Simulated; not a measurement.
**Charge state −1 of V_O (site 2) in Sc2Si2O7 (C2/m)**

Aim: the structure, spin and electronic states of V_O (site 2) in Sc2Si2O7 (C2/m) with charge −1. The model is a cell of 88 host atoms with 1 O taken out.

Main program and level: unnamed code; plane-wave PAW DFT, PBEsol; relaxation and single points of a defect supercell at fixed charge in a uniform background.

## Step 1: Starting point

The cell holds 87 atoms: 16 Sc, 16 Si and 55 O. Cell: a = 10.679 Å, b = 10.679 Å, c = 9.390 Å, α = 97.6°, β = 97.6°, γ = 105.3°. It derives from Sc2Si2O7 (space group C2/m). Nearest the centre at fractional (0.500, 0.500, 0.250): Si4 at 1.62 Å, Si69 at 1.62 Å, O76 at 2.55 Å, O10 at 2.55 Å, O8 at 2.63 Å, O72 at 2.63 Å, O5 at 2.63 Å, O73 at 2.63 Å. The cell carries charge −1.

Coordinates:

```xyz
87
Lattice="6.4794 -8.4892 -0.0015 6.4794 8.4892 -0.0015 -2.0569 0.0000 9.1623" Properties=species:S:1:pos:R:3 pbc="T T T"
Sc    3.2397    1.6168   -0.0007
Sc    3.2397   -1.6168   -0.0007
Si    1.0461    0.0000    1.8655
Si    4.4048    0.0000    2.7142
O     4.1369   -1.3483    3.6095
O     1.3140   -1.3483    0.9702
O     1.3140    1.3483    0.9702
O     4.1369    1.3483    3.6095
O    -0.5142    0.0000    2.2906
O     3.6212    0.0000    1.2753
O     1.8298    0.0000    3.3044
Sc    2.2112    1.6168    4.5804
Sc    2.2112   -1.6168    4.5804
Si    0.0176    0.0000    6.4466
Si    3.3764    0.0000    7.2953
O     3.1085   -1.3483    8.1906
O     0.2855   -1.3483    5.5514
O     0.2855    1.3483    5.5514
O     3.1085    1.3483    8.1906
O    -1.5427    0.0000    6.8717
O     2.5927    0.0000    5.8564
O     0.8013    0.0000    7.8855
Sc    6.4794    5.8614   -0.0015
Sc    6.4794    2.6279   -0.0015
Si    4.2858    4.2446    1.8647
Si    7.6445    4.2446    2.7135
O     7.3766    2.8964    3.6087
O     4.5537    2.8964    0.9695
O     4.5537    5.5929    0.9695
O     7.3766    5.5929    3.6087
O     2.7255    4.2446    2.2898
O     6.8609    4.2446    1.2745
O     5.0695    4.2446    3.3036
Sc    5.4509    5.8614    4.5797
Sc    5.4509    2.6279    4.5797
Si    3.2573    4.2446    6.4459
Si    6.6161    4.2446    7.2946
O     6.3482    2.8964    8.1899
O     3.5252    2.8964    5.5506
O     3.5252    5.5929    5.5506
O     6.3482    5.5929    8.1899
O     1.6970    4.2446    6.8710
O     5.8324    4.2446    5.8557
O     4.0410    4.2446    7.8848
Sc    6.4794   -2.6279   -0.0015
Sc    6.4794   -5.8614   -0.0015
Si    4.2858   -4.2446    1.8647
Si    7.6445   -4.2446    2.7135
O     7.3766   -5.5929    3.6087
O     4.5537   -5.5929    0.9695
O     4.5537   -2.8964    0.9695
O     7.3766   -2.8964    3.6087
O     2.7255   -4.2446    2.2898
O     6.8609   -4.2446    1.2745
O     5.0695   -4.2446    3.3036
Sc    5.4509   -2.6279    4.5797
Sc    5.4509   -5.8614    4.5797
Si    3.2573   -4.2446    6.4459
Si    6.6161   -4.2446    7.2946
O     6.3482   -5.5929    8.1899
O     3.5252   -5.5929    5.5506
O     3.5252   -2.8964    5.5506
O     6.3482   -2.8964    8.1899
O     1.6970   -4.2446    6.8710
O     5.8324   -4.2446    5.8557
O     4.0410   -4.2446    7.8848
Sc    9.7191    1.6168   -0.0022
Sc    9.7191   -1.6168   -0.0022
Si    7.5255    0.0000    1.8640
Si   10.8842    0.0000    2.7127
O    10.6164   -1.3483    3.6080
O     7.7934   -1.3483    0.9687
O     7.7934    1.3483    0.9687
O    10.6164    1.3483    3.6080
O    10.1006    0.0000    1.2738
O     8.3092    0.0000    3.3029
Sc    8.6906    1.6168    4.5789
Sc    8.6906   -1.6168    4.5789
Si    6.4970    0.0000    6.4451
Si    9.8558    0.0000    7.2939
O     9.5879   -1.3483    8.1891
O     6.7649   -1.3483    5.5499
O     6.7649    1.3483    5.5499
O     9.5879    1.3483    8.1891
O     4.9367    0.0000    6.8702
O     9.0721    0.0000    5.8550
O     7.2807    0.0000    7.8841
```

Screening for the image-charge correction: ε∞ = principal values (3.42, 3.63, 3.74), ε0 = principal values (9.15, 10.01, 12.25), computed on the host (DFPT, PBEsol).

The cell's shortest repeat is 9.4 Å.

The run is spin-polarised, with the moment locked to 1 μB.

## Step 2: Geometry, PBEsol

Random displacements of about 0.08 Å break the site symmetry at the start, so that the relaxation can reach a distorted minimum if there is one. Forces are taken at one point at (¼, ¼, ¼). The cell holds 1 electron more than the neutral one, with a uniform background that keeps it neutral on the whole. The electron count is odd, so at least one spin is unpaired; this run locks the moment at 1 μB.

Contents of qm1_M1.relax/input.yaml:

```yaml
crystal:
  lattice:
    - [3.23970323, -4.24461095, -0.00073811]
    - [3.23970323, 4.24461095, -0.00073811]
    - [-1.02847496, 0.0, 4.58114321]
  atoms:
    - { symbol: Sc, position: [0.30955155, 0.69044845, 0.0] }
    - { symbol: Sc, position: [0.69044845, 0.30955155, 0.0] }
    - { symbol: Si, position: [0.22609823, 0.22609823, 0.40727972] }
    - { symbol: Si, position: [0.77390177, 0.77390177, 0.59272028] }
    - { symbol: O, position: [0.92239683, 0.60475754, 0.78813992] }
    - { symbol: O, position: [0.39524246, 0.07760317, 0.21186008] }
    - { symbol: O, position: [0.07760317, 0.39524246, 0.21186008] }
    - { symbol: O, position: [0.60475754, 0.92239683, 0.78813992] }
    - { symbol: O, position: [0.0, 0.0, 0.5] }
    - { symbol: O, position: [0.60309076, 0.60309076, 0.27857104] }
    - { symbol: O, position: [0.39690924, 0.39690924, 0.72142896] }
  supercell: [2, 2, 2]
  defects: [{ vacancy: 74 }]
total_charge: -1
basis:
  ecutwfc: 420
  xc_grid: 2
hamiltonian:
  xc: pbesol
kpoints:
  mp_grid: { grid: [1, 1, 1], shift: [0.25, 0.25, 0.25] }
magnetization:
  spin_polarized: true
  initial_magnetization: 1
  spin_locking: { lock_magnetization: hard }
scf:
  occupations: { method: fixed }
  max_iter: 80
output:
  forces: true
  charged_corrections:
    epsilon: [[3.73, 0.0, 0.05], [0.0, 3.63, 0.0], [0.05, 0.0, 3.43]]
    static_epsilon: [[12.14, 0.0, -0.56], [0.0, 10.01, 0.0], [-0.56, 0.0, 9.26]]
relax:
  f_tol: 0.02
  max_steps: 80
  random_displacement: { amplitude: 0.08, seed: 5300 }
checkpoint:
  write: "../qm1_M1.relax.run"
  compress: false
  write_wavefunctions: true
  write_every: 100000
```

Started as:

```console
> dft run input.yaml --threads 4 --pin off --max-ram 6594MiB --backend cpu --events-out ev --progress --plain --runs-dir out
```

Numbers of over 12 decimals in the logs are rounded to 6 here.

The log of the run:

```text
[... repeated set-up lines and file paths are left out, and long positions are rounded to six places ...]
Engine: dft, aarch64-unknown-linux-gnu
Pseudopotentials: kind: paw
Pseudopotential: Sc, paw, valence charge 11, recommended cutoff 420 eV (normal), Sc.paw
Pseudopotential: Si, paw, valence charge 4, recommended cutoff 420 eV (normal), Si.paw
Pseudopotential: O, paw, valence charge 6, recommended cutoff 420 eV (normal), O.paw
Functional definition: PBEsol
  exchange = pbesol_x
  correlation = pbesol_c
Crystal: 87 atoms, lattice volume = 1007.894 Å³
Basis set: ecut = 420 eV, 19713 PW (Γ), exchange–correlation on 144×144×128 points (8 copies of the dense FFT grid, shifted against one another)
Bands: 373, of which v1, the nominal top of the filled ones, is band 286 counted from 1 (285 counted from 0)
Symmetry: 1 space group operations
k-points: 1
Non-local potential: Sc, projectors of the file, l = 0: 3, l = 1: 2, l = 2: 3, l = 3: 1
Non-local potential: Si, projectors of the file, l = 0: 2, l = 1: 2, l = 2: 2
Non-local potential: O, projectors of the file, l = 0: 2, l = 1: 2, l = 2: 1
PAW form: soft (Blöchl's): semilocal exchange-correlation on the pseudo side does not see the compensation charge
PAW frozen core: Sc, regenerated for the run's functional, and the local potential with it (the file was generated under x = pbe(κ = 0.804, μ = 0.219515), c = pbe(β = 0.066725))
PAW frozen core: Si, regenerated for the run's functional, and the local potential with it (the file was generated under x = pbe(κ = 0.804, μ = 0.219515), c = pbe(β = 0.066725))
PAW frozen core: O, regenerated for the run's functional, and the local potential with it (the file was generated under x = pbe(κ = 0.804, μ = 0.219515), c = pbe(β = 0.066725))
PAW one-centre angular grid: Sc, 590 points (default); XC on 64 Gauss nodes
PAW one-centre angular grid: Si, 110 points (default); XC on 64 Gauss nodes
PAW one-centre angular grid: O, 110 points (default); XC on 64 Gauss nodes
Initial density: superposition of atomic densities (chi_scale 0.1, normalization cell, long waves kept (reshape's long-wave potential 0.24 eV rms))
Starting moments: Σ|m| = 1 μB on 87 of 87 sites
Initial wavefunctions: pseudopotential atomic-orbital guess
Functional: x = pbesol(κ = 0.804, μ = 0.123457), c = pbesol(β = 0.046)
SCF iter   1: F=—  HF=-74723.064892 eV  |F-HF|=—  |Δ(HF+E_count)|=         —  Δρ=4.12e-2 (↑4.12e-2 ↓4.05e-2)  dr2=9.90e1  dr2_m=1.16e-1  M=1.000 μB ∫|m|=1.028 μB  β_m=0.30  ethr=3.10e-3  ⟨swp⟩=5.0  Hψ=2238  notcnv=0  defer=162
preconditioner: auto → Resta (q_TF=auto, 2.482 Å⁻¹)  ε∞=5.7  [insulator: Δε(μ)=0.098 eV  Ē_g=11.369 eV  n_scr=258 (ndim 8)  ℏωp=24.6 eV  f_vac=0.000  ε∞_Penn≈5.7]
spin=Collinear: Resta preconditioning applied to the charge; magnetization (m = ρ↑ − ρ↓) channel mixes plain (no charge-response kernel on spin).
SCF iter   2: F=—  HF=-74705.767523 eV  |F-HF|=—  |Δ(HF+E_count)|=    1.73e1  Δρ=2.79e-2 (↑2.79e-2 ↓2.64e-2)  dr2=4.53e1  dr2_m=1.80e-1  M=1.000 μB ∫|m|=1.050 μB  β_m=0.54  ethr=3.10e-3  ⟨swp⟩=2.0  Hψ=1168  notcnv=0  defer=170
SCF iter   3: F=—  HF=-74695.721048 eV  |F-HF|=—  |Δ(HF+E_count)|=    1.00e1  Δρ=1.99e-2 (↑1.99e-2 ↓9.26e-3)  dr2=1.22e1  dr2_m=5.81e-1  M=1.000 μB ∫|m|=1.111 μB  β_m=0.49  ethr=3.10e-3  ⟨swp⟩=4.0  Hψ=1941  notcnv=0  defer=164
SCF iter   4: F=—  HF=-74694.084297 eV  |F-HF|=—  |Δ(HF+E_count)|=    1.64e0  Δρ=1.07e-2 (↑1.07e-2 ↓5.17e-3)  dr2=3.36e0  dr2_m=1.92e-1  M=1.000 μB ∫|m|=1.095 μB  β_m=0.73  ethr=2.13e-3  ⟨swp⟩=3.5  Hψ=1906  notcnv=0  defer=170
SCF iter   5: F=—  HF=-74693.763057 eV  |F-HF|=—  |Δ(HF+E_count)|=   3.21e-1  Δρ=5.62e-3 (↑5.62e-3 ↓2.63e-3)  dr2=1.04e0  dr2_m=4.31e-2  M=1.000 μB ∫|m|=1.095 μB  β_m=0.66  ethr=5.88e-4  ⟨swp⟩=4.0  Hψ=1644  notcnv=0  defer=171
SCF iter   6: F=—  HF=-74693.666891 eV  |F-HF|=—  |Δ(HF+E_count)|=   9.62e-2  Δρ=5.62e-3 (↑5.62e-3 ↓1.15e-3)  dr2=9.07e-1  dr2_m=6.78e-2  M=1.000 μB ∫|m|=1.117 μB  β_m=0.77  ethr=1.81e-4  ⟨swp⟩=4.0  Hψ=1541  notcnv=0  defer=171
SCF iter   7: F=—  HF=-74693.668297 eV  |F-HF|=—  |Δ(HF+E_count)|=   1.41e-3  Δρ=4.07e-3 (↑4.07e-3 ↓7.88e-4)  dr2=4.51e-1  dr2_m=3.49e-2  M=1.000 μB ∫|m|=1.105 μB  β_m=0.63  ethr=1.59e-4  ⟨swp⟩=4.5  Hψ=1627  notcnv=0  defer=171
SCF iter   8: F=—  HF=-74693.650133 eV  |F-HF|=—  |Δ(HF+E_count)|=   1.82e-2  Δρ=2.87e-3 (↑2.87e-3 ↓4.42e-4)  dr2=2.40e-1  dr2_m=1.86e-2  M=1.000 μB ∫|m|=1.105 μB  β_m=0.69  ethr=7.90e-5  ⟨swp⟩=4.0  Hψ=601  notcnv=0  defer=171
SCF iter   9: F=—  HF=-74693.644011 eV  |F-HF|=—  |Δ(HF+E_count)|=   6.12e-3  Δρ=1.50e-3 (↑1.50e-3 ↓2.56e-4)  dr2=6.55e-2  dr2_m=5.02e-3  M=1.000 μB ∫|m|=1.108 μB  β_m=0.62  ethr=4.20e-5  ⟨swp⟩=3.5  Hψ=697  notcnv=0  defer=170
SCF iter  10: F=—  HF=-74693.641850 eV  |F-HF|=—  |Δ(HF+E_count)|=   2.16e-3  Δρ=3.01e-4 (↑3.01e-4 ↓1.24e-4)  dr2=2.47e-3  dr2_m=1.60e-4  M=1.000 μB ∫|m|=1.105 μB  β_m=0.60  ethr=1.15e-5  ⟨swp⟩=3.0  Hψ=687  notcnv=0  defer=171
SCF iter  11: F=—  HF=-74693.643632 eV  |F-HF|=—  |Δ(HF+E_count)|=   1.78e-3  Δρ=1.37e-4 (↑1.37e-4 ↓6.07e-5)  dr2=6.44e-4  dr2_m=2.95e-5  M=1.000 μB ∫|m|=1.105 μB  β_m=0.57  ethr=4.32e-7  ⟨swp⟩=2.0  Hψ=751  notcnv=0  defer=171
SCF iter  12: F=—  HF=-74693.643697 eV  |F-HF|=—  |Δ(HF+E_count)|=   6.57e-5  Δρ=1.28e-4 (↑1.28e-4 ↓2.61e-5)  dr2=4.20e-4  dr2_m=3.56e-5  M=1.000 μB ∫|m|=1.106 μB  β_m=0.55  ethr=1.13e-7  ⟨swp⟩=2.5  Hψ=1135  notcnv=0  defer=171
SCF iter  13: F=—  HF=-74693.643697 eV  |F-HF|=—  |Δ(HF+E_count)|=   2.69e-7  Δρ=5.94e-5 (↑5.94e-5 ↓1.37e-5)  dr2=1.02e-4  dr2_m=7.82e-6  M=1.000 μB ∫|m|=1.106 μB  β_m=0.56  ethr=7.36e-8  ⟨swp⟩=2.5  Hψ=589  notcnv=0  defer=171
SCF iter  14: F=—  HF=-74693.643699 eV  |F-HF|=—  |Δ(HF+E_count)|=   1.66e-6  Δρ=1.02e-5 (↑1.02e-5 ↓7.88e-6)  dr2=3.80e-6  dr2_m=9.20e-8  M=1.000 μB ∫|m|=1.106 μB  β_m=0.55  ethr=1.75e-9  ⟨swp⟩=2.5  Hψ=1865  notcnv=0
SCF iter  15: F=—  HF=-74693.643700 eV  |F-HF|=—  |Δ(HF+E_count)|=   1.00e-6  Δρ=6.01e-6 (↑6.01e-6 ↓3.39e-6)  dr2=1.15e-6  dr2_m=6.14e-8  M=1.000 μB ∫|m|=1.106 μB  β_m=0.60  ethr=6.66e-10  ⟨swp⟩=2.5  Hψ=1326  notcnv=0
SCF iter  16: F=-74693.643700 eV  HF=-74693.643700 eV  |F-HF|=3.25e-8  |Δ(HF+E_count)|=   2.75e-7  Δρ=1.95e-6 (↑1.95e-6 ↓1.26e-6)  dr2=1.54e-7  dr2_m=6.07e-9  M=1.000 μB ∫|m|=1.106 μB  ethr=2.02e-10  ⟨swp⟩=2.0  Hψ=1325  notcnv=0
SCF 1 converged in 16 iterations: F = -74693.643700 eV  dr2 = 1.54e-7
  greatest PAW one-centre occupation: 0.998 electrons in one spin orbital (limit 2), on the Sc atom at site 33 (counted from 0), in its partial waves of l = 0
[...]
relax step   4: F+E_penalty+E_count = -74701.15023888 eV  Δ(F+E_penalty+E_count) = -1.336e-1 eV  max|allowed force component| = 6.812e-1 eV/Å  Δτ_max = 0.0771 Å  (7 SCF iters, dr2 threshold 1.00e-4 eV, accepted)
relax step   5: F+E_penalty+E_count = -74701.23352996 eV  Δ(F+E_penalty+E_count) = -8.329e-2 eV  max|allowed force component| = 7.488e-1 eV/Å  Δτ_max = 0.0545 Å  (7 SCF iters, dr2 threshold 7.27e-5 eV, accepted)
relax step   6: F+E_penalty+E_count = -74701.26653196 eV  Δ(F+E_penalty+E_count) = -3.300e-2 eV  max|allowed force component| = 1.588e-1 eV/Å  Δτ_max = 0.0571 Å  (7 SCF iters, dr2 threshold 1.00e-4 eV, accepted)
relax step   7: F+E_penalty+E_count = -74701.27011756 eV  Δ(F+E_penalty+E_count) = -3.586e-3 eV  max|allowed force component| = 4.284e-2 eV/Å  Δτ_max = 0.0144 Å  (7 SCF iters, dr2 threshold 1.58e-6 eV, accepted)
SCF iter   1: F=—  HF=-74701.269190 eV  |F-HF|=—  |Δ(HF+E_count)|=         —  Δρ=1.53e-4 (↑1.53e-4 ↓1.49e-4)  dr2=6.69e-4  dr2_m=2.64e-6  M=1.000 μB ∫|m|=1.117 μB  β_m=0.30  ethr=1.17e-6  ⟨swp⟩=4.0  Hψ=1363  notcnv=0  defer=171
SCF iter   2: F=—  HF=-74701.269093 eV  |F-HF|=—  |Δ(HF+E_count)|=   9.65e-5  Δρ=1.07e-4 (↑1.07e-4 ↓1.05e-4)  dr2=3.29e-4  dr2_m=1.13e-6  M=1.000 μB ∫|m|=1.117 μB  β_m=0.62  ethr=1.17e-7  ⟨swp⟩=1.0  Hψ=764  notcnv=0  defer=163
SCF iter   3: F=—  HF=-74701.269015 eV  |F-HF|=—  |Δ(HF+E_count)|=   7.81e-5  Δρ=3.56e-5 (↑3.56e-5 ↓2.27e-5)  dr2=4.06e-5  dr2_m=1.50e-6  M=1.000 μB ∫|m|=1.117 μB  β_m=0.58  ethr=5.76e-8  ⟨swp⟩=2.0  Hψ=1122  notcnv=0  defer=163
SCF iter   4: F=—  HF=-74701.270721 eV  |F-HF|=—  |Δ(HF+E_count)|=   1.71e-3  Δρ=2.23e-5 (↑2.23e-5 ↓9.22e-6)  dr2=1.53e-5  dr2_m=8.55e-7  M=1.000 μB ∫|m|=1.117 μB  β_m=0.54  ethr=7.10e-9  ⟨swp⟩=2.0  Hψ=854  notcnv=0  defer=163
SCF iter   5: F=—  HF=-74701.270720 eV  |F-HF|=—  |Δ(HF+E_count)|=   6.26e-7  Δρ=1.22e-5 (↑1.22e-5 ↓5.64e-6)  dr2=4.81e-6  dr2_m=2.46e-7  M=1.000 μB ∫|m|=1.117 μB  β_m=0.52  ethr=2.67e-9  ⟨swp⟩=1.5  Hψ=584  notcnv=0  defer=163
SCF iter   6: F=—  HF=-74701.270720 eV  |F-HF|=—  |Δ(HF+E_count)|=   1.15e-7  Δρ=4.73e-6 (↑4.73e-6 ↓3.28e-6)  dr2=8.08e-7  dr2_m=2.33e-8  M=1.000 μB ∫|m|=1.117 μB  β_m=0.52  ethr=8.43e-10  ⟨swp⟩=2.0  Hψ=586  notcnv=0  defer=163
SCF iter   7: F=—  HF=-74701.270720 eV  |F-HF|=—  |Δ(HF+E_count)|=   1.01e-8  Δρ=1.51e-6 (↑1.51e-6 ↓1.45e-6)  dr2=1.04e-7  dr2_m=5.35e-10  M=1.000 μB ∫|m|=1.117 μB  β_m=0.59  ethr=1.42e-10  ⟨swp⟩=2.0  Hψ=836  notcnv=0  defer=163
SCF iter   8: F=-74701.270720 eV  HF=-74701.270720 eV  |F-HF|=6.29e-9  |Δ(HF+E_count)|=   3.04e-8  Δρ=6.08e-7 (↑6.08e-7 ↓5.78e-7)  dr2=1.79e-8  dr2_m=7.37e-11  M=1.000 μB ∫|m|=1.117 μB  ethr=1.75e-11  ⟨swp⟩=3.0  Hψ=1658  notcnv=0
SCF 8 converged in 8 iterations: F = -74701.270720 eV  dr2 = 1.79e-8
relax step   8: F+E_penalty+E_count = -74701.27072021 eV  Δ(F+E_penalty+E_count) = -6.027e-4 eV  max|allowed force component| = 5.763e-3 eV/Å  Δτ_max = 0.0068 Å  (8 SCF iters, accepted)
NSCF: frozen V_eff on 1 k-points
the band table was solved once a step of the walk had ended and its energy, with any forces and stress, was formed, with the checks that follow a solve (3156 applications of the Hamiltonian). They found nothing against the state; [...]
SCF converged after 8 iterations
Stability checked in part: among states of this total moment the steps that led to this state did not find it unstable. No probe was made; neither looks for a lower state of another moment (fixed_total_moment; see scf.lower_state_search)
Magnetization: 1.0000 μB (286.0000 up, 285.0000 down)
Absolute magnetization: 1.1146 μB (∫|ρ↑−ρ↓|, with the PAW one-centre terms)
Spin contamination: 0.0005 ħ² per cell (⟨S²⟩ above its minimum at these occupations)
Per-site moments (μB) at R_I (Å): [(0.036581, 0.856897), (0.036650, 0.856933), (0.000470233, 0.668028), [... 84 left out ...]
Free energy (F): -74701.270720 eV
Harris-Foulkes:  -74701.270720 eV  (|F-HF|=6.29e-9)
Internal energy: -74701.270720 eV  (E = F + TS)
E sigma→0 (E₀):  -74701.270720 eV
Fermi energy:    10.652488 (↑ 10.652488, ↓ 6.804260) eV
--- Per-component energies (eV) ---
  E_band       = -3271.539471
  E_kinetic    = 14673.771880
  E_local      = -36010.875687  (includes V_loc(G=0)·N_el)
  E_nonlocal   = 4319.710768
  E_hartree    = 12824.607772
  E_xc         = -6607.320539
  E_vxc        = -8043.940664  (∫ρ·V_xc dr)
  E_paw        = -31285.139302  (= ΣΔE_a)
  E_vpaw       = -3859.559840  (= ΣTr[D̂ρ^β])
  E_aug_tail   = 0.139047  (compensation charges beyond the density's cutoff)
  E_ewald      = -32620.674865
  E_core_change = 4.510206  (= ΣΔE_core)
  E_smearing   = -0.000000  (= −TS)
  E_closure    = -0.000000  (closes the sum)
  E_deformation_potential = -15.982812  (in the stress; not in F)
  Σ components = -74701.270720   (vs F -74701.270720, Δ=0.00e0)
--- Forces (eV/Å), atoms counted from 1 ---
  atom   1  Sc    -0.00207713    -0.00083631     0.00159621
  atom   2  Sc    -0.00093459     0.00159956     0.00187843
  [... 1 atom left out ...]
  atom   4  Si     0.00092628    -0.00030703     0.00576303
  atom   5  O      0.00097677     0.00396512    -0.00149640
  [... 2 atoms left out ...]
  atom   8  O      0.00149263    -0.00552650    -0.00205692
  [... 1 atom left out ...]
  atom  10  O     -0.00203110    -0.00065816     0.00152823
  [... 16 atoms left out ...]
  atom  27  O      0.00161506     0.00098877    -0.00037731
  atom  28  O      0.00001510     0.00187703    -0.00022886
  [... 40 atoms left out ...]
  atom  69  Si     0.00058312     0.00066126    -0.00500451
  [... 2 atoms left out ...]
  atom  72  O     -0.00120290     0.00329083     0.00173786
  atom  73  O     -0.00090763    -0.00410380     0.00229514
  [... 2 atoms left out ...]
  atom  76  O     -0.00003387    -0.00014450    -0.00215039
  [... 11 atoms left out ...]
  max |Σ_I F_I| component: 2.23e-5 eV/Å
--- Charged-cell corrections in eV (Makov–Payne, q = -1.000 e, ε = [[12.140, 0.000, -0.560], [0.000, 10.010, 0.000], [-0.560, 0.000, 9.260]]) ---
  F (periodic)     = -74701.270720  (uncorrected; the corrections below are reported, never added to it)
  E_corr1          = +0.197349  (monopole, q²α_M/2ε̄L, of the cell on which ε is isotropic)
  F Makov-Payne    = -74701.073371  (F + E_corr1; no measured alignment; for a localised charge, not one spread in a band: unchecked)
  no potential alignment in this run, which stands beside a crystal: run the host's input off dft write-host-input, and read the two finished runs by dft place-levels (neither reads a slab, a wire or a sheet, whose cell leaves a vacuum)
--- Band table (eV) ---
  k-point 0 ↑: bands = ["-41.0063", "-41.0063", "-40.9881", "-40.9881", [... 365 left out ...] "13.8765", "13.9051", "14.4223", "14.8526"]
  k-point 0 ↓: bands = ["-40.9400", "-40.9399", "-40.9219", "-40.9218", [... 365 left out ...] "13.8947", "13.9240", "14.4359", "14.8628"]
--- Relaxed structure (8 steps of the walk, 8 accepted, 0 SCFs on fresh bases) ---
  F+E_penalty+E_count = -74701.27072021 eV   max|allowed force component| = 5.763e-3 eV/Å
  atoms:
    - { symbol: Sc, position: [0.157735, 0.345902, 0.000532] }
    - { symbol: Sc, position: [0.346165, 0.157407, 0.000533] }
    [... 1 atom left out ...]
    - { symbol: Si, position: [0.412463, 0.412189, 0.287705] }
    - { symbol: O, position: [0.473791, 0.318217, 0.387991] }
    [... 2 atoms left out ...]
    - { symbol: O, position: [0.318455, 0.473491, 0.387967] }
    [... 1 atom left out ...]
    - { symbol: O, position: [0.318493, 0.318200, 0.136274] }
    [... 16 atoms left out ...]
    - { symbol: O, position: [0.459927, 0.803839, 0.394816] }
    - { symbol: O, position: [0.195884, 0.539807, 0.104237] }
    [... 40 atoms left out ...]
    - { symbol: Si, position: [0.587555, 0.587266, 0.211351] }
    [... 2 atoms left out ...]
    - { symbol: O, position: [0.681528, 0.525947, 0.111059] }
    - { symbol: O, position: [0.526252, 0.681255, 0.111067] }
    [... 2 atoms left out ...]
    - { symbol: O, position: [0.681576, 0.681276, 0.362754] }
    [... 11 atoms left out ...]
```

The job ended after 5.4 min (4 threads of Arm Neoverse V2, shared host; peak memory 4 GiB; 21 min of CPU time).

Relaxation path:

| step | energy less that of the first step (eV) | largest force component (eV/Å) |
| --- | --- | --- |
| 1 | 0.0000 | 5.3989 |
| 2 | -4.5812 | 3.7314 |
| 3 | -7.3729 | 1.4766 |
| 4 | -7.5065 | 0.6812 |
| 5 | -7.5898 | 0.7488 |
| 6 | -7.6228 | 0.1588 |
| 7 | -7.6264 | 0.0428 |
| 8 | -7.6270 | 0.0058 |

The atoms that moved most (Å, from the sites as typed, ahead of the random displacement, the mean shift of all atoms taken out):

| atom | dx | dy | dz | length |
| --- | --- | --- | --- | --- |
| Si69 | -0.347 | 0.000 | 0.075 | 0.355 |
| Si4 | 0.347 | 0.000 | -0.075 | 0.355 |
| O10 | 0.225 | 0.000 | -0.023 | 0.226 |
| O76 | -0.224 | 0.000 | 0.023 | 0.225 |
| O72 | -0.197 | 0.030 | 0.051 | 0.206 |
| O5 | 0.197 | 0.030 | -0.051 | 0.206 |
| O73 | -0.197 | -0.030 | 0.051 | 0.206 |
| O8 | 0.197 | -0.030 | -0.052 | 0.206 |

The largest force component ends at 0.0058 eV/Å, within the tolerance of 0.02 eV/Å. The energy fell by 7.63 eV, counted from the randomly displaced start.

The atoms nearest to the centre after the run:

| atom | distance (Å) |
| --- | --- |
| Si4 | 1.262 |
| Si69 | 1.263 |
| O76 | 2.357 |
| O10 | 2.362 |
| O8 | 2.448 |
| O5 | 2.451 |
| O73 | 2.452 |
| O72 | 2.454 |

Among the atoms that came to bonding distance: Si69–Si4 2.52 Å (from 3.23).

(Continued in part 2 of 2.)

[Logs are printed without paths, hosts, clocks, repeated set-up lines and the standing remarks that a program may print on its own settings, such as how far it seeks lower states.]

[Hosts, paths, dates, database ids (printed as entryN), source tags and the programs' standing remarks are cut or masked in the printed files.]

[A defect's name tells the site on which it was built; relaxed atoms can leave that site.]

[For some hosts the program warned that the k-mesh of the response run may be too coarse for force constants and the static dielectric constant; such warnings are not shown here.]
